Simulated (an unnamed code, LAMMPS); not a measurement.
# Which site? a vacancy of Ca in glassy 50SiO2-43CaO-7P2O5 (mol %) (85 atoms): runs compared

At which site of glassy 50SiO2-43CaO-7P2O5 (mol %) (85 atoms) does a vacancy of Ca cost least, and what about the site decides it?

Computed with the unnamed code: Kohn-Sham DFT, PBE, PAW (set soft_2), plane waves.

### 1. The cell as built

The cell holds 85 atoms: 15 Si, 13 Ca, 4 P and 53 O. Cell: a = 10.504 Å, b = 10.504 Å, c = 10.504 Å, α = 90.0°, β = 90.0°, γ = 90.0°. 85 atoms (15 Si, 13 Ca, 4 P, 53 O) placed at random at 2.63 g/cm³, melted at 4000 K for 10 ps at fixed volume with the Morse and Coulomb pair potential with partial charges (Pedone, Malavasi, Menziani, Cormack and Segre, J. Phys. Chem. B 110, 11780 (2006)). Quenched from 4000 K to 300 K at 30 K/ps and fixed volume, held 10 ps at zero pressure.

What the set-up can't give: The quench rate of 30 K/ps is many orders above laboratory rates, so the cell is likely richer in defects and strain than a real sample. The network of bonds at the start is that of the classical potential that made the cell, and needn't be the one that DFT or experiment would give. Sampling is at Γ alone, for a cell whose shortest periodic width is 11 Å.

### 2. The reference run

The reference is a single point at the end of the relaxation.

Every defect cell starts from the geometry of this run and is relaxed in the fixed cell.

Its input, with most atom lines left out:

```yaml
crystal:
  lattice:
    - [10.50408, 0.0, 0.0]
    - [0.0, 10.50408, 0.0]
    - [0.0, 0.0, 10.50408]
  atoms:
    - { symbol: Si, position: [0.7838, 0.36371, 0.13794] }
    - { symbol: Si, position: [0.79977, 0.31573, 0.84763] }
    - { symbol: Si, position: [0.18982, 0.97536, 0.05493] }
    - { symbol: Si, position: [0.84464, 0.97098, 0.36179] }
    - { symbol: Si, position: [0.8537, 0.64174, 0.06529] }
    - { symbol: Si, position: [0.23367, 0.23147, 0.36908] }
    - { symbol: Si, position: [0.38296, 0.99485, 0.43167] }
    [... atom lines 8 to 85 left out ...]
kpoints:
  mp_grid: { grid: [1, 1, 1] }
hamiltonian:
  xc: pbe
scf:
  occupations: { method: gaussian, width: 0.05 }
output:
  forces: true
  stress: true
  populations: true
  dos:
    method: { smearing: { sigma: 0.08 } }
    de: 0.1
    projected: { site_lists: { Ca: [Ca], O: [O], P: [P], Si: [Si] } }
  eigenvalues: true
  write_density: true
  write_potential: true
  volumetric_format: npy
```

| Item | Value |
| --- | --- |
| free energy per atom | -780.6900 eV/atom |
| r.m.s. force component | 0.00698 eV/Å |
| pressure | 0.7152 GPa |

Filled and empty levels are parted by 4.01 eV (at Γ alone); a semilocal functional tends to put such gaps too low. In a disordered cell it changes from sample to sample, and tail or defect levels can set it.

### 3. The runs

Each row is one run, on 4 threads of Arm Neoverse V1, shared host. The free energy is the program's total, comparable only between runs with the same functional, potentials and atoms.

| run | atoms | outcome | ionic steps, all passes | free energy (eV) | time | host memory (GiB) |
| --- | --- | --- | --- | --- | --- | --- |
| Single point at the start | 85 | converged | - | -66349.958 | 13 s | 1.4 |
| Relaxation | 85 | converged | 22 | -66358.649 | 3.5 min | 1.4 |
| Single point at the relaxed geometry | 85 | converged | - | -66358.649 | 21 s | 1.4 |
| Vacancy of Ca, site Ca28 | 84 | converged | 18 | -64533.678 | 12 min | 2.3 |
| Vacancy of Ca, site Ca21 | 84 | converged | 15 | -64533.414 | 10 min | 2.3 |
| Vacancy of Ca, site Ca24 | 84 | cut at the time limit | 33 | -64533.567 | 20 min | 2.3 |
| Vacancy of Ca, site Ca27 | 84 | cut at the time limit | 12 | -64533.945 | 9.8 min | 2.3 |

The surroundings of site Ca27, the cheapest one, where its relaxation stopped: 12 atoms, nearest first, with positions taken from that point. Atoms keep their numbers of the cell before the removal, where the removed atom was number 27.

| atom | x | y | z | distance (Å) | bonds |
| --- | --- | --- | --- | --- | --- |
| O49 | 0.12 | 1.33 | 2.13 | 2.52 | 3 |
| O59 | 2.33 | 0.85 | -0.57 | 2.55 | 2 |
| O56 | -1.08 | -2.39 | -0.35 | 2.64 | 3 |
| O68 | -0.81 | -1.22 | 2.24 | 2.68 | 4 |
| Si4 | 0.09 | -0.11 | 2.98 | 2.98 | 4 |
| O57 | -2.95 | 0.71 | 0.22 | 3.04 | 3 |
| Ca19 | -2.83 | -1.55 | 1.05 | 3.40 | 6 |
| O52 | 1.18 | -3.01 | 1.08 | 3.41 | 3 |
| Ca18 | -2.14 | -1.60 | -2.18 | 3.45 | 5 |
| Si5 | 0.12 | -3.45 | -0.16 | 3.46 | 4 |
| O43 | 1.70 | -0.47 | 3.03 | 3.50 | 2 |
| O63 | -0.16 | 3.41 | -0.90 | 3.53 | 3 |

The column of bonds counts only the pairs O-Si within 2.08 Å, O-Ca within 3.08 Å, O-P within 2.02 Å; other neighbours, such as metal atoms beside each other in a compound, aren't counted, and periodic images can show an atom twice.

### 4. The sites compared

All these cells hold the same atoms, so their energies can be compared with no chemical potential.

| site | neighbours | mean distance (Å) | atoms within 6 Å | energy over the best site (eV) | before relaxation (eV) | gain on relaxing (eV) | moment (μB) |
| --- | --- | --- | --- | --- | --- | --- | --- |
| Ca27 * | O5 | 2.48 | 63 | 0.00 | 0.00 | 1.18 | - |
| Ca28 | O5 | 2.35 | 61 | 0.27 | 0.31 | 1.22 | 2.0 |
| Ca24 * | O6 | 2.38 | 64 | 0.38 | 1.57 | 2.37 | - |
| Ca21 | O6 | 2.51 | 64 | 0.53 | 0.63 | 1.27 | 2.0 |

* The relaxation didn't finish, so this cell's energy would fall further, and differences against it can move either way. Neighbours are those of the relaxed host within 2.93 Å (O-Ca); other pairs aren't counted.

### 5. Findings

The cheapest site is Ca27 (5 neighbours, O5, relaxation unfinished); the dearest, Ca21 (6 neighbours, O6), costs 0.53 eV more. By coordination the energies over the best site are 0.00 to 0.27 eV with 5 neighbours and 0.38 to 0.53 eV with 6 neighbours. At Ca24 (largest move 1.7 Å) other atoms changed place, so the end state is more than the plain defect. Relaxation gains 1.2 to 2.4 eV and leaves the best site the same.

Caveats: Defects are neutral and interact with their images. The reference ran with gaussian smearing of 0.05 eV, but 4 of the 4 defect cells with fermi-dirac smearing of 0.025 eV, spin polarised. In a disordered cell the relaxation can also rearrange atoms far from the site. In the spin-polarised runs the search for a state of lower energy was switched off. Only 4 of the 13 Ca sites were tried; unless symmetry makes the others alike to these, a cheaper one may exist. A local or semilocal functional tends to spread out the unpaired spin of such defects. The stress is far from hydrostatic: its diagonal is -1.4, 1.3, 2.2 GPa, compression counted positive.

The DFT runs together took 56 min of wall time.

[Logs are printed without paths, hosts, clocks, repeated set-up lines and the standing remarks that a program may print on its own settings, such as how far it seeks lower states.]

[Hosts, paths, dates, database ids (printed as entryN), source tags and the programs' standing remarks are cut or masked in the printed files.]
